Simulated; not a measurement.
## Zr3N4 (I-43d): the gap up the ladder of methods

Wanted: a ladder of band gaps for Zr3N4 (I-43d), from density functionals to G0W0.

Method: density functionals, hybrids and G0W0, plane waves, PAW.

### 1. The starting structure

It takes space group I-43d (No. 220, cubic). The conventional cell has a = 6.740 Å, b = 6.740 Å, c = 6.740 Å, α = 90.00°, β = 90.00°, γ = 90.00°. Nearest to Zr lie 8 N at 2.19 to 2.49 Å. Nearest to N lie 6 Zr at 2.19 to 2.49 Å. Farther neighbours and most contacts between anions are not listed.

Coordinates:

```cif
data_structure
_symmetry_space_group_name_H-M 'P 1'
_symmetry_Int_Tables_number 1
_cell_length_a 5.8370
_cell_length_b 5.8370
_cell_length_c 5.8370
_cell_angle_alpha 109.471
_cell_angle_beta 109.471
_cell_angle_gamma 109.471
_cell_volume 153.09
loop_
_atom_site_label
_atom_site_type_symbol
_atom_site_fract_x
_atom_site_fract_y
_atom_site_fract_z
_atom_site_occupancy
Zr1 Zr 0.25000 0.62500 0.37500 1
Zr2 Zr 0.37500 0.25000 0.62500 1
Zr3 Zr 0.75000 0.87500 0.12500 1
Zr4 Zr 0.12500 0.75000 0.87500 1
Zr5 Zr 0.62500 0.37500 0.25000 1
Zr6 Zr 0.87500 0.12500 0.75000 1
N7 N 0.12600 0.12600 0.12600 1
N8 N 0.87400 0.50000 0.00000 1
N9 N 0.50000 0.00000 0.37400 1
N10 N 0.00000 0.87400 0.50000 1
N11 N 0.37400 0.50000 0.00000 1
N12 N 0.62600 0.62600 0.62600 1
N13 N 0.00000 0.37400 0.50000 1
N14 N 0.50000 0.00000 0.87400 1
```

The cell and positions come from the Crystallography Open Database and are kept as given unless a step says otherwise.

The logs state that the PAW files were generated under PBE.

### 2. LDA on the 6×6×6 mesh

This step: DFT, LDA, plane waves, PAW; PAW set soft_1.

Input file input.yaml:

```yaml
crystal:
  lattice:
    - [-3.37, 3.37, 3.37]
    - [3.37, -3.37, 3.37]
    - [3.37, 3.37, -3.37]
  atoms:
    - { symbol: Zr, position: [0.25, 0.625, 0.375] }
    - { symbol: Zr, position: [0.375, 0.25, 0.625] }
    - { symbol: Zr, position: [0.75, 0.875, 0.125] }
    - { symbol: Zr, position: [0.125, 0.75, 0.875] }
    - { symbol: Zr, position: [0.625, 0.375, 0.25] }
    - { symbol: Zr, position: [0.875, 0.125, 0.75] }
    - { symbol: "N", position: [0.126, 0.126, 0.126] }
    - { symbol: "N", position: [0.874, 0.5, 0.0] }
    - { symbol: "N", position: [0.5, 0.0, 0.374] }
    - { symbol: "N", position: [0.0, 0.874, 0.5] }
    - { symbol: "N", position: [0.374, 0.5, 0.0] }
    - { symbol: "N", position: [0.626, 0.626, 0.626] }
    - { symbol: "N", position: [0.0, 0.374, 0.5] }
    - { symbol: "N", position: [0.5, 0.0, 0.874] }
kpoints:
  mp_grid: { grid: [6, 6, 6] }
  band_path:
    path:
      - [0.0, 0.0, 0.0]
      - [0.5, -0.5, 0.5]
      - [0.0, 0.0, 0.5]
      - [0.25, 0.25, 0.25]
    npoints: 1
hamiltonian:
  xc: lda
  pseudopotentials: { kind: paw, paw: { folder: soft_1 }, xc_functional: pbe }
scf:
  occupations: { method: fixed }
  n_extra_bands: 8
output:
  eigenvalues: true
  write_density: true
  write_potential: true
  elf: true
  volumetric_format: npy
```

Started as:

```
$ dft run input.yaml --threads 2 --pin off --max-ram 73728MiB --backend cuda --events-out ev --progress --plain --runs-dir out --devices 1 --max-vram 13GiB
```

Numbers of over 12 decimals in the logs are rounded to 6 here.

The program printed:

```text
scf.n_extra_bands = 8 over 56 filled bands (N_el = 112.0): the run solves 64 bands
GPUs: using 1 of 1 available (devices: 1).
Engine: dft, x86_64-unknown-linux-gnu
Pseudopotentials: kind: paw
Pseudopotential: Zr, paw, valence charge 12, recommended cutoff 420 eV (normal), soft_1/Zr.paw
Pseudopotential: N, paw, valence charge 5, recommended cutoff 420 eV (normal), soft_1/N.paw
Functional definition: SPW92
  exchange = slater_x
  correlation = pw_c
device memory: the entry about to start is reckoned to put 3.1 GiB on a device that reports 57.1 GiB free (of which the cap on the GPU budget leaves the run 13.0 GiB)
GPU FFT provider: cuFFT
GPU libraries: cuBLAS 13.8.2, cuFFT 12.4.0, cuSOLVER 12.3.4
Crystal: 14 atoms, lattice volume = 153.091 Å³
Basis set: ecut = 420 eV, 3043 PW (Γ)
Bands: 64, of which v1, the nominal top of the filled ones, is band 56 counted from 1 (55 counted from 0)
Symmetry: 24 space group operations
Space group: I-43d (ITA 220), of the structure as read, at distance tolerance 5.3e-5 Å
k-points: 16 of 216 (time reversal used)
Non-local potential: Zr, projectors of the file, l = 0: 3, l = 1: 2, l = 2: 2, l = 3: 1
Non-local potential: N, projectors of the file, l = 0: 2, l = 1: 2, l = 2: 1
PAW form: soft (Blöchl's): semilocal exchange-correlation on the pseudo side does not see the compensation charge
PAW frozen core: Zr, regenerated for the run's functional, and the local potential with it (the file was generated under x = pbe(κ = 0.804, μ = 0.219515), c = pbe(β = 0.066725))
PAW frozen core: N, regenerated for the run's functional, and the local potential with it (the file was generated under x = pbe(κ = 0.804, μ = 0.219515), c = pbe(β = 0.066725))
PAW one-centre angular grid: Zr, 590 points (default); XC on 64 Gauss nodes
PAW one-centre angular grid: N, 110 points (default); XC on 64 Gauss nodes
Initial density: superposition of atomic densities (chi_scale 0.1, normalization cell, long waves kept (reshape's long-wave potential 0.00 eV rms))
Initial wavefunctions: pseudopotential atomic-orbital guess
GPU buffer pool allocated for 64000 grid points (all kernels)
GPU transforms: local potential and band sums: pruned to the plane-wave sphere, on 40×40×40
Functional: x = slater, c = lda
SCF iter   1: F=—  HF=-27481.947002 eV  |F-HF|=—  |Δ(HF+E_count)|=         —  Δρ=6.77e-2  dr2=8.28e0  ethr=3.10e-3  ⟨swp⟩=3.8  Hψ=3430  notcnv=0  defer=79
preconditioner: auto → Resta (q_TF=auto, 2.590 Å⁻¹)  ε∞=4.5  [insulator: Δε(μ)=1.454 eV  Ē_g=16.110 eV  n_scr=42 (ndim 8)  ℏωp=30.0 eV  f_vac=0.000  ε∞_Penn≈4.5]
SCF iter   2: F=—  HF=-27480.260319 eV  |F-HF|=—  |Δ(HF+E_count)|=    1.69e0  Δρ=3.56e-2  dr2=9.53e-1  ethr=3.10e-3  ⟨swp⟩=3.0  Hψ=1824  notcnv=0  defer=79
SCF iter   3: F=—  HF=-27480.098818 eV  |F-HF|=—  |Δ(HF+E_count)|=   1.62e-1  Δρ=1.66e-2  dr2=2.41e-1  ethr=8.51e-4  ⟨swp⟩=2.1  Hψ=1405  notcnv=0  defer=85
SCF iter   4: F=—  HF=-27480.065608 eV  |F-HF|=—  |Δ(HF+E_count)|=   3.32e-2  Δρ=7.09e-3  dr2=4.53e-2  ethr=2.15e-4  ⟨swp⟩=1.1  Hψ=978  notcnv=0  defer=85
SCF iter   5: F=—  HF=-27480.058783 eV  |F-HF|=—  |Δ(HF+E_count)|=   6.82e-3  Δρ=1.41e-3  dr2=1.75e-3  ethr=4.04e-5  ⟨swp⟩=2.7  Hψ=1438  notcnv=0  defer=91
SCF iter   6: F=—  HF=-27480.058324 eV  |F-HF|=—  |Δ(HF+E_count)|=   4.59e-4  Δρ=2.11e-4  dr2=3.99e-5  ethr=1.56e-6  ⟨swp⟩=2.3  Hψ=1671  notcnv=0  defer=85
SCF iter   7: F=—  HF=-27480.058295 eV  |F-HF|=—  |Δ(HF+E_count)|=   2.94e-5  Δρ=1.81e-5  dr2=3.91e-7  ethr=3.56e-8  ⟨swp⟩=2.9  Hψ=1802  notcnv=0  defer=53
SCF iter   8: F=-27480.058295 eV  HF=-27480.058295 eV  |F-HF|=1.90e-9  |Δ(HF+E_count)|=   1.07e-7  Δρ=1.97e-6  dr2=3.19e-9  ethr=8.93e-11  ⟨swp⟩=11.4  Hψ=3347  notcnv=0
SCF 1 converged in 8 iterations: F = -27480.058295 eV  dr2 = 3.19e-9
[...]
device memory: the entry about to start is reckoned to put 2.2 GiB on a device that reports 57.7 GiB free (of which the cap on the GPU budget leaves the run 13.0 GiB)
NSCF: frozen V_eff on 4 k-points
SCF converged after 8 iterations
Free energy (F): -27480.058295 eV
Harris-Foulkes:  -27480.058295 eV  (|F-HF|=1.90e-9)
Internal energy: -27480.058295 eV  (E = F + TS)
E sigma→0 (E₀):  -27480.058295 eV
Fermi energy:    15.887433 eV
--- Per-component energies (eV) ---
  E_band       = -115.769538
  E_kinetic    = 2937.882738
  E_local      = -3644.682386  (includes V_loc(G=0)·N_el)
  E_nonlocal   = 750.251521
  E_hartree    = 1149.773246
  E_xc         = -1405.572491
  E_vxc        = -1711.928376  (∫ρ·V_xc dr)
  E_paw        = -18098.115395  (= ΣΔE_a)
  E_vpaw       = -746.843284  (= ΣTr[D̂ρ^β])
  E_aug_tail   = 0.006029  (compensation charges beyond the density's cutoff)
  E_ewald      = -9172.464309
  E_core_change = 2.862753  (= ΣΔE_core)
  E_smearing   = -0.000000  (= −TS)
  E_closure    = -0.000000  (closes the sum)
  Σ components = -27480.058295   (vs F -27480.058295, Δ=0.00e0)
--- Band table (eV; the first three rows and the last of 16) ---
  k-point 0: bands = [... 52 lower, 14.6401, 15.8874, 15.8874, 15.8874, 16.5088, 16.5088, 17.3289, 17.3289, ... 4 higher]
  k-point 1: bands = [... 52 lower, 14.5719, 15.4165, 15.6459, 15.7555, 16.8930, 16.9553, 17.5824, 17.6521, ... 4 higher]
  k-point 2: bands = [... 52 lower, 14.6194, 14.6712, 15.0240, 15.3741, 17.6094, 17.7146, 18.0022, 18.2124, ... 4 higher]
  k-point 15: bands = [... 52 lower, 15.3273, 15.3273, 15.3273, 15.3273, 19.2556, 19.2556, 19.2556, 19.2556, ... 4 higher]
```

Run time: 6.5 s. Hardware: 1 × NVIDIA H100 80GB HBM3 (shared by 6 runs) with 2 threads of AMD EPYC 7R13 (Zen 3), shared host; peak memory 0.93 GiB.

Numbers from this step:

- gap: 0.6213 eV
- valence top at: Γ
- conduction bottom at: Γ
- least direct gap: 0.6213 eV

Over mesh and listed points the gap is 0.621 eV, direct, at k = Γ.

### 3. PBEsol on the 6×6×6 mesh

This step: DFT, PBEsol, plane waves, PAW; PAW set soft_1.

input.yaml, as its differences from that of step 2:

```diff
@@ -30,3 +30,3 @@
 hamiltonian:
-  xc: lda
+  xc: pbesol
   pseudopotentials: { kind: paw, paw: { folder: soft_1 }, xc_functional: pbe }
@@ -37,5 +37 @@
   eigenvalues: true
-  write_density: true
-  write_potential: true
-  elf: true
-  volumetric_format: npy
```

The program printed:

```text
[...]
GPUs: using 1 of 1 available (devices: 1).
[...]
GPU FFT provider: cuFFT
GPU libraries: cuBLAS 13.8.2, cuFFT 12.4.0, cuSOLVER 12.3.4
Crystal: 14 atoms, lattice volume = 153.091 Å³
Basis set: ecut = 420 eV, 3043 PW (Γ)
Bands: 64, of which v1, the nominal top of the filled ones, is band 56 counted from 1 (55 counted from 0)
Symmetry: 24 space group operations
[...]
k-points: 16 of 216 (time reversal used)
[...]
GPU buffer pool allocated for 64000 grid points (all kernels)
[...]
SCF iter   1: F=—  HF=-27824.686137 eV  |F-HF|=—  |Δ(HF+E_count)|=         —  Δρ=6.47e-2  dr2=7.52e0  ethr=3.10e-3  ⟨swp⟩=3.8  Hψ=3363  notcnv=0  defer=79
[...]
SCF iter   7: F=-27823.175539 eV  HF=-27823.175539 eV  |F-HF|=6.18e-9  |Δ(HF+E_count)|=   7.10e-8  Δρ=5.78e-6  dr2=4.01e-8  ethr=8.93e-11  ⟨swp⟩=11.3  Hψ=3890  notcnv=0
SCF 1 converged in 7 iterations: F = -27823.175539 eV  dr2 = 4.01e-8
[...]
NSCF: frozen V_eff on 4 k-points
SCF converged after 7 iterations
Free energy (F): -27823.175539 eV
[...]
Internal energy: -27823.175539 eV  (E = F + TS)
E sigma→0 (E₀):  -27823.175539 eV
Fermi energy:    16.075635 eV
[...]
--- Band table (eV; the first three rows and the last of 16) ---
  k-point 0: bands = [... 52 lower, 14.8183, 16.0756, 16.0756, 16.0756, 16.6988, 16.6988, 17.5212, 17.5212, ... 4 higher]
  k-point 1: bands = [... 52 lower, 14.7506, 15.5979, 15.8332, 15.9426, 17.0835, 17.1455, 17.7741, 17.8430, ... 4 higher]
  k-point 2: bands = [... 52 lower, 14.7947, 14.8518, 15.2087, 15.5587, 17.8015, 17.9028, 18.1876, 18.4069, ... 4 higher]
  k-point 15: bands = [... 52 lower, 15.5122, 15.5122, 15.5122, 15.5122, 19.4504, 19.4504, 19.4504, 19.4504, ... 4 higher]
```

Run time: 3.9 s. Hardware: 1 × NVIDIA H100 80GB HBM3 (shared by 6 runs) with 2 threads; peak memory 0.93 GiB; 5.3 s of CPU time.

Numbers from this step:

* gap: 0.6232 eV
* valence top at: Γ
* conduction bottom at: Γ
* least direct gap: 0.6232 eV

Over mesh and listed points the gap is 0.623 eV, direct, at k = Γ. PBEsol against LDA: 0.623 − 0.621 = +0.002 eV, with the same mesh, files and cutoff, and both edges at the same k points.

### 4. PBE on the 6×6×6 mesh

Levels along a band path and on the mesh show where this functional puts the band edges.

This step: DFT, PBE, plane waves, PAW; PAW set soft_1.

input.yaml, as its differences from that of step 3:

```diff
@@ -24,12 +24,10 @@
     path:
-      - [0.0, 0.0, 0.0]
-      - [0.5, -0.5, 0.5]
-      - [0.0, 0.0, 0.5]
-      - [0.25, 0.25, 0.25]
-    npoints: 1
+      - [[0.0, 0.0, 0.0], [0.5, -0.5, 0.5], [0.0, 0.0, 0.5], [0.0, 0.0, 0.0], [0.25, 0.25, 0.25], [0.5, -0.5, 0.5]]
+      - [[0.25, 0.25, 0.25], [0.0, 0.0, 0.5]]
+    npoints: 10
 hamiltonian:
-  xc: pbesol
-  pseudopotentials: { kind: paw, paw: { folder: soft_1 }, xc_functional: pbe }
+  xc: pbe
+  pseudopotentials: { kind: paw, paw: { folder: soft_1 } }
 scf:
-  occupations: { method: fixed }
+  occupations: { method: fermi_dirac, width: 0.02 }
   n_extra_bands: 8
@@ -37 +35,5 @@
   eigenvalues: true
+  write_density: true
+  write_potential: true
+  elf: true
+  volumetric_format: npy
```

The program printed:

```text
[...]
GPUs: using 1 of 1 available (devices: 1).
[...]
GPU FFT provider: cuFFT
GPU libraries: cuBLAS 13.8.2, cuFFT 12.4.0, cuSOLVER 12.3.4
Crystal: 14 atoms, lattice volume = 153.091 Å³
Basis set: ecut = 420 eV, 3043 PW (Γ)
Bands: 64, of which v1, the nominal top of the filled ones, is band 56 counted from 1 (55 counted from 0)
Symmetry: 24 space group operations
[...]
--- Band table (eV; the first three rows and the last of 16) ---
  k-point 0: bands = [... 52 lower, 14.9531, 16.1982, 16.1982, 16.1982, 16.8877, 16.8877, 17.7007, 17.7007, ... 4 higher]
  k-point 1: bands = [... 52 lower, 14.8875, 15.7262, 15.9592, 16.0670, 17.2634, 17.3267, 17.9483, 18.0165, ... 4 higher]
  k-point 2: bands = [... 52 lower, 14.9306, 14.9899, 15.3429, 15.6889, 17.9703, 18.0730, 18.3552, 18.5715, ... 4 higher]
  k-point 15: bands = [... 52 lower, 15.6430, 15.6430, 15.6430, 15.6430, 19.6000, 19.6000, 19.6000, 19.6000, ... 4 higher]
[key lines of the parts left out:]
SCF converged after 8 iterations
Free energy (F): -28195.910391 eV
Fermi energy:    16.547046 eV
```

Elapsed: 9.9 s, on 1 × NVIDIA H100 80GB HBM3 (shared by 6 runs) with 2 threads; peak memory 0.94 GiB; 3.8 s of CPU time.

This step gave:

| Quantity | Value |
| --- | --- |
| gap | 0.6895 eV |
| valence top at | Γ |
| conduction bottom at | Γ |
| least direct gap | 0.6895 eV |

Over mesh and path the gap is 0.689 eV, direct, at k = Γ. PBE against PBEsol: 0.689 − 0.623 = +0.066 eV, with the same mesh, files and cutoff, and both edges at the same k points.

### 5. PBE+SOC on the 6×6×6 mesh

This run has two-component orbitals with spin-orbit coupling.

This step: DFT, PBE with spin-orbit coupling, plane waves, PAW; PAW set soft_1.

input.yaml, as its differences from that of step 4:

```diff
@@ -24,16 +24,17 @@
     path:
-      - [[0.0, 0.0, 0.0], [0.5, -0.5, 0.5], [0.0, 0.0, 0.5], [0.0, 0.0, 0.0], [0.25, 0.25, 0.25], [0.5, -0.5, 0.5]]
-      - [[0.25, 0.25, 0.25], [0.0, 0.0, 0.5]]
-    npoints: 10
+      - [0.0, 0.0, 0.0]
+      - [0.5, -0.5, 0.5]
+      - [0.0, 0.0, 0.5]
+      - [0.25, 0.25, 0.25]
+    npoints: 1
 hamiltonian:
   xc: pbe
-  pseudopotentials: { kind: paw, paw: { folder: soft_1 } }
+  pseudopotentials: { kind: paw_fr, paw: { folder: soft_1 } }
 scf:
   occupations: { method: fermi_dirac, width: 0.02 }
-  n_extra_bands: 8
+  n_extra_bands: 16
+magnetization:
+  noncollinear: true
+  spin_orbit: true
 output:
   eigenvalues: true
-  write_density: true
-  write_potential: true
-  elf: true
-  volumetric_format: npy
```

The program printed:

```text
[...]
GPUs: using 1 of 1 available (devices: 1).
[...]
non-collinear run that drives no moment, with spin-orbit: no starting moment large enough to seed its density (crystal.atoms[].spin), no starting occupations that ask for one, no magnetisation constraint and no magnetic field, so the semilocal B_xc is pinned to zero
[...]
GPU FFT provider: cuFFT
[...]
k-point 0: bands = [... 108 lower, 16.2232, 16.2232, 16.2232, 16.2232, 16.8871, 16.8871, 16.8871, 16.8871, ... 12 higher]
  k-point 1: bands = [... 108 lower, 15.9565, 15.9570, 16.0714, 16.0738, 17.2545, 17.2698, 17.3192, 17.3359, ... 12 higher]
  k-point 2: bands = [... 108 lower, 15.3405, 15.3441, 15.6902, 15.6902, 17.9586, 17.9774, 18.0603, 18.0914, ... 12 higher]
  k-point 15: bands = [... 108 lower, 15.6438, 15.6438, 15.6438, 15.6438, 19.5892, 19.5892, 19.5892, 19.5892, ... 12 higher]
[key lines of the parts left out:]
SCF converged after 8 iterations
Magnetization: |M| = 0.0000 μB,  M = (+0.0000, +0.0000, +0.0000) μB
Free energy (F): -28201.042073 eV
Fermi energy:    16.555306 eV
```

Run time: 6.4 s. Hardware: 1 × NVIDIA H100 80GB HBM3 (shared by 6 runs) with 2 threads; peak memory 0.99 GiB.

This step gave:

| Item | Value |
| --- | --- |
| gap | 0.6638 eV |
| valence top at | Γ |
| conduction bottom at | Γ |
| least direct gap | 0.6638 eV |

Over mesh and listed points the gap is 0.664 eV, direct, at k = Γ. PBE+SOC against PBE: 0.664 − 0.689 = −0.025 eV, with the same mesh, set of files (read in its fully relativistic form for the spin-orbit run) and cutoff, and both edges at the same k points. The spin-orbit run sees mesh and listed points alone, so its gap is an upper bound: the coupling can move an edge off these points, the more so as this crystal has no centre of inversion, and the change over the zone, its sign included where it is small, is not known.

### 6. HSE06 on the 4×4×4 mesh

HSE06 mixes in a quarter of exact exchange at short range.

This step: DFT, HSE06, plane waves, PAW; PAW set soft_1.

input.yaml, as its differences from that of step 5:

```diff
@@ -21,3 +21,3 @@
 kpoints:
-  mp_grid: { grid: [6, 6, 6] }
+  mp_grid: { grid: [4, 4, 4] }
   band_path:
@@ -30,10 +30,7 @@
 hamiltonian:
-  xc: pbe
-  pseudopotentials: { kind: paw_fr, paw: { folder: soft_1 } }
+  xc: hse06
+  pseudopotentials: { kind: paw, paw: { folder: soft_1 } }
 scf:
-  occupations: { method: fermi_dirac, width: 0.02 }
-  n_extra_bands: 16
-magnetization:
-  noncollinear: true
-  spin_orbit: true
+  occupations: { method: fixed }
+  n_extra_bands: 8
 output:
```

The program printed:

```text
[...]
GPUs: using 1 of 1 available (devices: 1).
[...]
davidson cushion auto → on  (no smearing: the cushion is to keep the highest requested band from converging to the state above it; pin scf.eigensolver.cushion to override)
[...]
GPU FFT provider: cuFFT
GPU libraries: cuBLAS 13.8.2, cuFFT 12.4.0, cuSOLVER 12.3.4
Crystal: 14 atoms, lattice volume = 153.091 Å³
Basis set: ecut = 420 eV, 3043 PW (Γ)
[...]
Fermi energy:    15.663450 eV
[...]
--- Band table (eV; the first three rows and the last of 8) ---
  k-point 0: bands = [... 52 lower, 14.2621, 15.6634, 15.6634, 15.6634, 17.2344, 17.2344, 18.1113, 18.1113, ... 4 higher]
  k-point 1: bands = [... 52 lower, 14.2481, 14.6754, 15.0972, 15.3480, 17.9829, 18.1153, 18.6827, 18.6953, ... 4 higher]
  k-point 2: bands = [... 52 lower, 14.0007, 14.0007, 14.6929, 14.6929, 18.9329, 18.9329, 18.9881, 18.9881, ... 4 higher]
  k-point 7: bands = [... 52 lower, 15.0342, 15.0342, 15.0342, 15.0342, 20.1736, 20.1736, 20.1736, 20.1736, ... 4 higher]
[key lines of the parts left out:]
Free energy (F): -28209.891361 eV
```

Elapsed: 35 s, on 1 × NVIDIA H100 80GB HBM3 (shared by 6 runs) with 2 threads; peak memory 1.6 GiB.

This step gave:

```yaml
gap: 1.571 eV
valence_top_at: Γ
conduction_bottom_at: Γ
least_direct_gap: 1.571 eV
exact_exchange_fraction: 0.25
```

Over mesh and listed points the gap is 1.571 eV, direct, at k = Γ. HSE06 against PBE: 1.571 − 0.689 = +0.882 eV. The runs also differ in mesh (6×6×6 and 4×4×4), so how much of this comes from the functional alone is not known.

### 7. PBE0 on the 4×4×4 mesh

PBE0 mixes in a quarter of exact exchange at all distances.

This step: DFT, PBE0, plane waves, PAW; PAW set soft_1.

input.yaml, as its differences from that of step 6:

```diff
@@ -30,3 +30,3 @@
 hamiltonian:
-  xc: hse06
+  xc: pbe0
   pseudopotentials: { kind: paw, paw: { folder: soft_1 } }
```

The program printed:

```text
[...]
GPUs: using 1 of 1 available (devices: 1).
[...]
GPU FFT provider: cuFFT
GPU libraries: cuBLAS 13.8.2, cuFFT 12.4.0, cuSOLVER 12.3.4
Crystal: 14 atoms, lattice volume = 153.091 Å³
Basis set: ecut = 420 eV, 3043 PW (Γ)
Bands: 64, of which v1, the nominal top of the filled ones, is band 56 counted from 1 (55 counted from 0)
Symmetry: 24 space group operations
[...]
k-points: 8 of 64 (time reversal used)
[...]
Fermi energy:    15.315265 eV
[...]
--- Band table (eV; the first three rows and the last of 8) ---
  k-point 0: bands = [... 52 lower, 13.9100, 15.3153, 15.3153, 15.3153, 17.5810, 17.5810, 18.4656, 18.4656, ... 4 higher]
  k-point 1: bands = [... 52 lower, 13.8902, 14.3156, 14.7459, 14.9988, 18.3414, 18.4774, 19.0487, 19.0593, ... 4 higher]
  k-point 2: bands = [... 52 lower, 13.6386, 13.6386, 14.3370, 14.3370, 19.3023, 19.3023, 19.3589, 19.3589, ... 4 higher]
  k-point 7: bands = [... 52 lower, 14.6778, 14.6778, 14.6778, 14.6778, 20.5595, 20.5595, 20.5595, 20.5595, ... 4 higher]
[key lines of the parts left out:]
Free energy (F): -28208.678518 eV
```

Wall time 33 s (1 × NVIDIA H100 80GB HBM3 (shared by 6 runs) with 2 threads); peak memory 1.6 GiB.

This step gave:

```
gap                     : 2.266 eV
valence top at          : Γ
conduction bottom at    : Γ
least direct gap        : 2.266 eV
exact-exchange fraction : 0.25
```

Over mesh and listed points the gap is 2.266 eV, direct, at k = Γ. PBE0 against HSE06: 2.266 − 1.571 = +0.695 eV, with the same mesh, files and cutoff, and both edges at the same k points.

(Part 1 of 2 ends here.)

[Paths, hosts, dates, memory and timing lines, banners, echoed tables and standing remarks are left out of the program output.]

[Logs are printed without paths, hosts, clocks, repeated set-up lines and the standing remarks that a program may print on its own settings, such as how far it seeks lower states.]

[Runs of the session that timed out or met a known fault of the program may be left out.]

[Cells called generated may have been cut or substituted from an entry of the Crystallography Open Database or the Materials Project.]

[Hosts, paths, dates, database ids (printed as entryN), source tags and the programs' standing remarks are cut or masked in the printed files.]

[Where an RPA ε∞ is given, it is that of the G0W0 mesh and is not shown converged in it. Names of k-points follow the symmetry that the program found, which can be lower than the space group named. Band edges on a path are those of the sampled points; other points can move an edge, and change direct to indirect where valleys lie close.]

[Hybrid gaps are those of their k-mesh and are not shown converged in it.]
